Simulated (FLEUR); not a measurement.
# FeCo (Wairauite): cost and accuracy of the functional, part 4 of 5

Aim: see how far the moments and order energies of FeCo (Wairauite) move with the functional, and what each set costs.

FLEUR MaX-R8.1; several functionals; all-electron FLAPW, Dirac cores, scalar-relativistic bands.

So far, largest spin moment in the muffin-tin sphere (μB): step 2 (rung 1 (LDA (VWN)), start ferro ++, LDA LAPW, FLEUR) 2.78; step 6 (rung 3 (PBEsol), start ferro ++, PBEsol LAPW, FLEUR) 2.84; step 7 (rung 3 (PBEsol), start antiferro q=(0,1/2,1/2) +-+-, PBEsol LAPW, FLEUR) 2.76; step 8 (rung 4 (revPBE), start ferro ++, revPBE LAPW, FLEUR) 2.87; step 9 (rung 4 (revPBE), start antiferro q=(0,1/2,1/2) +-+-, revPBE LAPW, FLEUR) 2.79.

**10. Set 5 (Wu-Cohen GGA), start ferro ++**

Level of this step: Wu-Cohen GGA; all-electron FLAPW, Dirac cores, scalar-relativistic bands (FLEUR).

The k list default-1 (kpts.xml, not shown) is a Γ-centred 10×10×10 mesh.

The input, inp.xml:

```
<?xml version="1.0" encoding="UTF-8" standalone="no"?>
<fleurInput fleurInputVersion="0.39">
   <comment>
      FeCo
   </comment>
   <calculationSetup>
      <cutoffs Kmax="3.6" Gmax="10.8" GmaxXC="10.8" numbands="0"/>
      <scfLoop itmax="90" minDistance="0.00002" maxIterBroyd="15" imix="Anderson" alpha="0.05" precondParam="0.0" spinf="2.0" sdNocoIR="T"/>
      <coreElectrons ctail="T" frcor="F" kcrel="0" coretail_lmax="0"/>
      <xcFunctional name="wc" relativisticCorrections="F"/>
      <magnetism jspins="2"/>
      <soc l_soc="F" theta="0.0" phi="0.0" spav="F"/>
      <expertModes spex="0" secvar="F"/>
      <geometryOptimization l_f="F" forcealpha="1.0" forcemix="BFGS" epsdisp="0.00001" epsforce="0.00001"/>
      <ldaU l_linMix="F" mixParam="0.05" spinf="1.0"/>
   </calculationSetup>
   <cell>
      <bzIntegration valenceElectrons="33.0" mode="hist" fermiSmearingEnergy="0.00183747">
         <kPointListSelection listName="default-1"/>
         <xi:include xmlns:xi="http://www.w3.org/2001/XInclude" href="kpts.xml"> </xi:include>
      </bzIntegration>
      <xi:include xmlns:xi="http://www.w3.org/2001/XInclude" href="sym.xml"> </xi:include>
      <bulkLattice scale="1.0">
         <bravaisMatrix>
            <row-1>    5.3989475379821998     0.0000000000000000     0.0000000000000000</row-1>
            <row-2>    0.0000000000000000     5.3989475379821998     0.0000000000000000</row-2>
            <row-3>    0.0000000000000000     0.0000000000000000     5.3989475379821998</row-3>
         </bravaisMatrix>
      </bulkLattice>
   </cell>
   <atomSpecies>
      <species name="Iron (Fe) 2.801" element="Fe" atomicNumber="26">
         <mtSphere radius="2.28" gridPoints="753" logIncrement="0.016"/>
         <atomicCutoffs lmax="8" lnonsphr="6"/>
         <electronConfig flipSpins="F">
            <coreConfig>(1s1/2) (2s1/2) (2p1/2) (2p3/2)</coreConfig>
            <valenceConfig>(3s1/2) (3p1/2) (3p3/2) (4s1/2) (3d3/2) (3d5/2)</valenceConfig>
            <stateOccupation state="(3d3/2)" spinUp="1.4005" spinDown="0.9995"/>
            <stateOccupation state="(3d5/2)" spinUp="3.0" spinDown="0.6"/>
         </electronConfig>
         <energyParameters s="4" p="4" d="3" f="4"/>
         <lo type="SCLO" l="0" n="3" eDeriv="0"/>
         <lo type="SCLO" l="1" n="3" eDeriv="0"/>
      </species>
      <species name="Cobalt (Co2.000" element="Co" atomicNumber="27">
         <mtSphere radius="2.28" gridPoints="753" logIncrement="0.016"/>
         <atomicCutoffs lmax="8" lnonsphr="6"/>
         <electronConfig flipSpins="F">
            <coreConfig>(1s1/2) (2s1/2) (2p1/2) (2p3/2)</coreConfig>
            <valenceConfig>(3s1/2) (3p1/2) (3p3/2) (4s1/2) (3d3/2) (3d5/2)</valenceConfig>
            <stateOccupation state="(3d3/2)" spinUp="1.5" spinDown="1.3"/>
            <stateOccupation state="(3d5/2)" spinUp="3.0" spinDown="1.2"/>
         </electronConfig>
         <energyParameters s="4" p="4" d="3" f="4"/>
         <lo type="SCLO" l="0" n="3" eDeriv="0"/>
         <lo type="SCLO" l="1" n="3" eDeriv="0"/>
      </species>
   </atomSpecies>
   <atomGroups>
      <atomGroup species="Iron (Fe) 2.801">
         <relPos label="                   1">1.000/2.000 1.000/2.000 1.000/2.000</relPos>
         <force calculate="T" relaxXYZ="TTT"/>
      </atomGroup>
      <atomGroup species="Cobalt (Co2.000">
         <relPos label="                   2">.0000000000 .0000000000 .0000000000</relPos>
         <force calculate="T" relaxXYZ="TTT"/>
      </atomGroup>
   </atomGroups>
   <output dos="F" band="F" slice="F">
      <bandDOS minEnergy="-.5*Htr" maxEnergy="0.5*Htr" sigma="0.015" storeEVData="T"/>
      <plotting iplot="0" polar="F">
         <plot TwoD="T" vec1="  1.0  0.0  0.0" vec2="  0.0  1.0  0.0" vec3="  0.0  0.0  1.0" zero="  0.0  0.0  0.0" file="plot"/>
      </plotting>
      <moessbauerParams electricFieldGradient="F" isomerShift="F" coreHyperfine="F" valenceHyperfine="F"/>
   </output>
</fleurInput>
```

The input, crystal.txt:

```
FeCo
&input film=F cartesian=F /
2.85700000000  0.00000000000  0.00000000000
0.00000000000  2.85700000000  0.00000000000
0.00000000000  0.00000000000  2.85700000000
1.8897261246
1.0 1.0 1.0

2
26 0.50000000000  0.50000000000  0.50000000000 : 2.801
27 0.00000000000  0.00000000000  0.00000000000 : 2.000

&kpt div1=10 div2=10 div3=10 gamma=T /
```

The run is started by

```bash
> OMP_NUM_THREADS=1 inpgen -f crystal.txt > inpgen.log  # inp.xml is then edited as shown
> OMP_NUM_THREADS=1 mpirun -n 4 fleur_MPI > fleur.log
```

Output:

```text
[banner, memory and clock lines left out]
Welcome to FLEUR        (www.flapw.de)
      MaX-Release 8.1          (www.max-centre.eu)

 ========== k-point set info ==========
 Selected k-point list: default-1
 k-point list type: mesh
 10 x 10 x 10
 Number of k points: 56

 [... set-up left out ...]
 Iteration:     1   Distance:      15.36757469 me/bohr^3
 Iteration:     2   Distance:      11.41513625 me/bohr^3
 Iteration:     3   Distance:      10.69931334 me/bohr^3
 Iteration:     4   Distance:       7.21901071 me/bohr^3
 Iteration:     5   Distance:       4.41793530 me/bohr^3
[...]
<sumOfEigenvalues value="    -1538.2840430150">
               <coreElectrons value="-1509.9561508237"/>
               <valenceElectrons value="-28.3278921912"/>
            </sumOfEigenvalues>
         [... left out ...]
            <freeEnergy value="-2665.4919802712"/>
            <extrapolationTo0K value="-2665.4917731520"/>
         </totalEnergy>
         <densityConvergence units="me/bohr^3">
            <chargeDensity spin="1" distance="0.0000068314"/>
            <chargeDensity spin="2" distance="0.0000104666"/>
            <overallChargeDensity distance="0.0000090661"/>
            <spinDensity distance="0.0000151737"/>
         </densityConvergence>
      </iteration>
```

Run time: 10 s. Hardware: 4 MPI ranks of Intel Xeon Platinum 8488C (Sapphire Rapids), shared host; peak memory 0.22 GiB; 40 s of CPU time.

This step gave:

| Property | Result |
| --- | --- |
| free energy | -72531.7318 eV |
| program's band gap on this mesh (in a metal only a level spacing) | 2.27e-4 eV |
| magnetization | 4.547 μB |
| final state | ferromagnetic |
| largest moment | 2.833 μB |

The largest moment moves by -0.04 μB from set 4, at 1.0 times its CPU time.

**11. Set 5 (Wu-Cohen GGA), start antiferro q=(0,1/2,1/2) +-+-**

The k list default-1 (kpts.xml, not shown) is a Γ-centred 10×5×10 mesh.

Edit inp.xml of step 10 so:

```diff
@@ -17,3 +17,3 @@
    <cell>
-      <bzIntegration valenceElectrons="33.0" mode="hist" fermiSmearingEnergy="0.00183747">
+      <bzIntegration valenceElectrons="66.0" mode="hist" fermiSmearingEnergy="0.00183747">
          <kPointListSelection listName="default-1"/>
@@ -25,4 +25,4 @@
             <row-1>    5.3989475379821998     0.0000000000000000     0.0000000000000000</row-1>
-            <row-2>    0.0000000000000000     5.3989475379821998     0.0000000000000000</row-2>
-            <row-3>    0.0000000000000000     0.0000000000000000     5.3989475379821998</row-3>
+            <row-2>    0.0000000000000000    10.7978950759643997     0.0000000000000000</row-2>
+            <row-3>    0.0000000000000000     5.3989475379821998     5.3989475379821998</row-3>
          </bravaisMatrix>
@@ -39,2 +39,15 @@
             <stateOccupation state="(3d5/2)" spinUp="3.0" spinDown="0.6"/>
+         </electronConfig>
+         <energyParameters s="4" p="4" d="3" f="4"/>
+         <lo type="SCLO" l="0" n="3" eDeriv="0"/>
+         <lo type="SCLO" l="1" n="3" eDeriv="0"/>
+      </species>
+      <species name="Iron (Fe) -2.801" element="Fe" atomicNumber="26">
+         <mtSphere radius="2.28" gridPoints="753" logIncrement="0.016"/>
+         <atomicCutoffs lmax="8" lnonsphr="6"/>
+         <electronConfig flipSpins="F">
+            <coreConfig>(1s1/2) (2s1/2) (2p1/2) (2p3/2)</coreConfig>
+            <valenceConfig>(3s1/2) (3p1/2) (3p3/2) (4s1/2) (3d3/2) (3d5/2)</valenceConfig>
+            <stateOccupation state="(3d3/2)" spinUp="0.9995" spinDown="1.4005"/>
+            <stateOccupation state="(3d5/2)" spinUp="0.6" spinDown="3.0"/>
          </electronConfig>
@@ -57,2 +70,15 @@
       </species>
+      <species name="Cobalt (Co-2.000" element="Co" atomicNumber="27">
+         <mtSphere radius="2.28" gridPoints="753" logIncrement="0.016"/>
+         <atomicCutoffs lmax="8" lnonsphr="6"/>
+         <electronConfig flipSpins="F">
+            <coreConfig>(1s1/2) (2s1/2) (2p1/2) (2p3/2)</coreConfig>
+            <valenceConfig>(3s1/2) (3p1/2) (3p3/2) (4s1/2) (3d3/2) (3d5/2)</valenceConfig>
+            <stateOccupation state="(3d3/2)" spinUp="1.3" spinDown="1.5"/>
+            <stateOccupation state="(3d5/2)" spinUp="1.2" spinDown="3.0"/>
+         </electronConfig>
+         <energyParameters s="4" p="4" d="3" f="4"/>
+         <lo type="SCLO" l="0" n="3" eDeriv="0"/>
+         <lo type="SCLO" l="1" n="3" eDeriv="0"/>
+      </species>
    </atomSpecies>
@@ -60,3 +86,7 @@
       <atomGroup species="Iron (Fe) 2.801">
-         <relPos label="                   1">1.000/2.000 1.000/2.000 1.000/2.000</relPos>
+         <relPos label="                   1">1.000/2.000 .0000000000 1.000/2.000</relPos>
+         <force calculate="T" relaxXYZ="TTT"/>
+      </atomGroup>
+      <atomGroup species="Iron (Fe) -2.801">
+         <relPos label="                   2">1.000/2.000 1.000/2.000 1.000/2.000</relPos>
          <force calculate="T" relaxXYZ="TTT"/>
@@ -64,3 +94,7 @@
       <atomGroup species="Cobalt (Co2.000">
-         <relPos label="                   2">.0000000000 .0000000000 .0000000000</relPos>
+         <relPos label="                   3">.0000000000 .0000000000 .0000000000</relPos>
+         <force calculate="T" relaxXYZ="TTT"/>
+      </atomGroup>
+      <atomGroup species="Cobalt (Co-2.000">
+         <relPos label="                   4">.0000000000 1.000/2.000 .0000000000</relPos>
          <force calculate="T" relaxXYZ="TTT"/>
```

The input, crystal.txt:

```
FeCo
&input film=F cartesian=F /
2.85700000000  0.00000000000  0.00000000000
0.00000000000  5.71400000000  0.00000000000
0.00000000000  2.85700000000  2.85700000000
1.8897261246
1.0 1.0 1.0

4
26 0.50000000000  0.00000000000  0.50000000000 : 2.801
26 0.50000000000  0.50000000000  0.50000000000 : -2.801
27 0.00000000000  0.00000000000  0.00000000000 : 2.000
27 0.00000000000  0.50000000000  0.00000000000 : -2.000

&kpt div1=10 div2=5 div3=10 gamma=T /
```

Output:

```text
[banner, memory and clock lines left out]
Welcome to FLEUR        (www.flapw.de)
      MaX-Release 8.1          (www.max-centre.eu)

 ========== k-point set info ==========
 Selected k-point list: default-1
 k-point list type: mesh
 10 x 5 x 10
 Number of k points: 156

 [... set-up left out ...]
 Iteration:     1   Distance:      22.28143194 me/bohr^3
 Iteration:     2   Distance:      13.97676663 me/bohr^3
 Iteration:     3   Distance:      14.12842554 me/bohr^3
 Iteration:     4   Distance:      10.12226994 me/bohr^3
 Iteration:     5   Distance:      10.43420421 me/bohr^3
[...]
<sumOfEigenvalues value="    -3076.4881716787">
               <coreElectrons value="-3019.9563365598"/>
               <valenceElectrons value="-56.5318351189"/>
            </sumOfEigenvalues>
         [... left out ...]
            <freeEnergy value="-5330.9439582159"/>
            <extrapolationTo0K value="-5330.9430698845"/>
         </totalEnergy>
         <densityConvergence units="me/bohr^3">
            <chargeDensity spin="1" distance="0.0000074334"/>
            <chargeDensity spin="2" distance="0.0000068721"/>
            <overallChargeDensity distance="0.0000085522"/>
            <spinDensity distance="0.0000114813"/>
         </densityConvergence>
      </iteration>
```

The job ended after 2.8 min (4 MPI ranks; peak memory 0.41 GiB).

Read from the output:

| Property | Result |
| --- | --- |
| free energy | -145062.3751 eV |
| program's band gap on this mesh (in a metal only a level spacing) | 7.41e-7 eV |
| magnetization | 0 μB |
| final state | antiferromagnetic |
| largest moment | 2.729 μB |

This start lies +272.1 meV a seeded atom from the first, a change of -29.6 meV since set 4; its largest moment is 2.73 μB.

**12. Set 6 (PW91), start ferro ++**

The k list default-1 (kpts.xml, not shown) is a Γ-centred 10×10×10 mesh.

The input, inp.xml:

```
<?xml version="1.0" encoding="UTF-8" standalone="no"?>
<fleurInput fleurInputVersion="0.39">
   <comment>
      FeCo
   </comment>
   <calculationSetup>
      <cutoffs Kmax="3.6" Gmax="10.8" GmaxXC="10.8" numbands="0"/>
      <scfLoop itmax="90" minDistance="0.00002" maxIterBroyd="15" imix="Anderson" alpha="0.05" precondParam="0.0" spinf="2.0" sdNocoIR="T"/>
      <coreElectrons ctail="T" frcor="F" kcrel="0" coretail_lmax="0"/>
      <xcFunctional name="pw91" relativisticCorrections="F"/>
      <magnetism jspins="2"/>
      <soc l_soc="F" theta="0.0" phi="0.0" spav="F"/>
      <expertModes spex="0" secvar="F"/>
      <geometryOptimization l_f="F" forcealpha="1.0" forcemix="BFGS" epsdisp="0.00001" epsforce="0.00001"/>
      <ldaU l_linMix="F" mixParam="0.05" spinf="1.0"/>
   </calculationSetup>
   <cell>
      <bzIntegration valenceElectrons="33.0" mode="hist" fermiSmearingEnergy="0.00183747">
         <kPointListSelection listName="default-1"/>
         <xi:include xmlns:xi="http://www.w3.org/2001/XInclude" href="kpts.xml"> </xi:include>
      </bzIntegration>
      <xi:include xmlns:xi="http://www.w3.org/2001/XInclude" href="sym.xml"> </xi:include>
      <bulkLattice scale="1.0">
         <bravaisMatrix>
            <row-1>    5.3989475379821998     0.0000000000000000     0.0000000000000000</row-1>
            <row-2>    0.0000000000000000     5.3989475379821998     0.0000000000000000</row-2>
            <row-3>    0.0000000000000000     0.0000000000000000     5.3989475379821998</row-3>
         </bravaisMatrix>
      </bulkLattice>
   </cell>
   <atomSpecies>
      <species name="Iron (Fe) 2.801" element="Fe" atomicNumber="26">
         <mtSphere radius="2.28" gridPoints="753" logIncrement="0.016"/>
         <atomicCutoffs lmax="8" lnonsphr="6"/>
         <electronConfig flipSpins="F">
            <coreConfig>(1s1/2) (2s1/2) (2p1/2) (2p3/2)</coreConfig>
            <valenceConfig>(3s1/2) (3p1/2) (3p3/2) (4s1/2) (3d3/2) (3d5/2)</valenceConfig>
            <stateOccupation state="(3d3/2)" spinUp="1.4005" spinDown="0.9995"/>
            <stateOccupation state="(3d5/2)" spinUp="3.0" spinDown="0.6"/>
         </electronConfig>
         <energyParameters s="4" p="4" d="3" f="4"/>
         <lo type="SCLO" l="0" n="3" eDeriv="0"/>
         <lo type="SCLO" l="1" n="3" eDeriv="0"/>
      </species>
      <species name="Cobalt (Co2.000" element="Co" atomicNumber="27">
         <mtSphere radius="2.28" gridPoints="753" logIncrement="0.016"/>
         <atomicCutoffs lmax="8" lnonsphr="6"/>
         <electronConfig flipSpins="F">
            <coreConfig>(1s1/2) (2s1/2) (2p1/2) (2p3/2)</coreConfig>
            <valenceConfig>(3s1/2) (3p1/2) (3p3/2) (4s1/2) (3d3/2) (3d5/2)</valenceConfig>
            <stateOccupation state="(3d3/2)" spinUp="1.5" spinDown="1.3"/>
            <stateOccupation state="(3d5/2)" spinUp="3.0" spinDown="1.2"/>
         </electronConfig>
         <energyParameters s="4" p="4" d="3" f="4"/>
         <lo type="SCLO" l="0" n="3" eDeriv="0"/>
         <lo type="SCLO" l="1" n="3" eDeriv="0"/>
      </species>
   </atomSpecies>
   <atomGroups>
      <atomGroup species="Iron (Fe) 2.801">
         <relPos label="                   1">1.000/2.000 1.000/2.000 1.000/2.000</relPos>
         <force calculate="T" relaxXYZ="TTT"/>
      </atomGroup>
      <atomGroup species="Cobalt (Co2.000">
         <relPos label="                   2">.0000000000 .0000000000 .0000000000</relPos>
         <force calculate="T" relaxXYZ="TTT"/>
      </atomGroup>
   </atomGroups>
   <output dos="F" band="F" slice="F">
      <bandDOS minEnergy="-.5*Htr" maxEnergy="0.5*Htr" sigma="0.015" storeEVData="T"/>
      <plotting iplot="0" polar="F">
         <plot TwoD="T" vec1="  1.0  0.0  0.0" vec2="  0.0  1.0  0.0" vec3="  0.0  0.0  1.0" zero="  0.0  0.0  0.0" file="plot"/>
      </plotting>
      <moessbauerParams electricFieldGradient="F" isomerShift="F" coreHyperfine="F" valenceHyperfine="F"/>
   </output>
</fleurInput>
```

The input, crystal.txt:

```
FeCo
&input film=F cartesian=F /
2.85700000000  0.00000000000  0.00000000000
0.00000000000  2.85700000000  0.00000000000
0.00000000000  0.00000000000  2.85700000000
1.8897261246
1.0 1.0 1.0

2
26 0.50000000000  0.50000000000  0.50000000000 : 2.801
27 0.00000000000  0.00000000000  0.00000000000 : 2.000

&kpt div1=10 div2=10 div3=10 gamma=T /
```

Output:

```text
[banner, memory and clock lines left out]
Welcome to FLEUR        (www.flapw.de)
      MaX-Release 8.1          (www.max-centre.eu)

 ========== k-point set info ==========
 Selected k-point list: default-1
 k-point list type: mesh
 10 x 10 x 10
 Number of k points: 56

 [... set-up left out ...]
 Iteration:     1   Distance:      15.68069422 me/bohr^3
 Iteration:     2   Distance:      11.56483038 me/bohr^3
 Iteration:     3   Distance:      10.86051610 me/bohr^3
 Iteration:     4   Distance:       7.56470264 me/bohr^3
 Iteration:     5   Distance:       4.49090506 me/bohr^3
[...]
<sumOfEigenvalues value="    -1538.9161433186">
               <coreElectrons value="-1510.6432389084"/>
               <valenceElectrons value="-28.2729044102"/>
            </sumOfEigenvalues>
         [... left out ...]
            <freeEnergy value="-2666.9873397886"/>
            <extrapolationTo0K value="-2666.9871317249"/>
         </totalEnergy>
         <densityConvergence units="me/bohr^3">
            <chargeDensity spin="1" distance="0.0000034433"/>
            <chargeDensity spin="2" distance="0.0000041031"/>
            <overallChargeDensity distance="0.0000052546"/>
            <spinDensity distance="0.0000054565"/>
         </densityConvergence>
      </iteration>
```

Elapsed: 12 s, on 4 MPI ranks; peak memory 0.23 GiB; 47 s of CPU time.

This step gave:

```yaml
free_energy: -72572.4226 eV
program_s_band_gap_on_this_mesh_in_a_metal_only_a_level_spacing: 0.005461 eV
magnetization: 4.552 μB
final_state: ferromagnetic
largest_moment: 2.842 μB
```

The largest moment moves by +0.01 μB from set 5, at 1.2 times its CPU time.

(Part 4 of 5 ends here.)

[Logs and program files are shortened in this print: banners, set-up blocks, solver, clock and traceback lines can be left out without a mark of their own.]

[Logs are printed without paths, hosts, clocks, repeated set-up lines and the standing remarks that a program may print on its own settings, such as how far it seeks lower states.]

[Hosts, paths, dates, database ids (printed as entryN), source tags and the programs' standing remarks are cut or masked in the printed files.]

[Where a cell is said to come from a database of computed structures, the database is the Materials Project.]
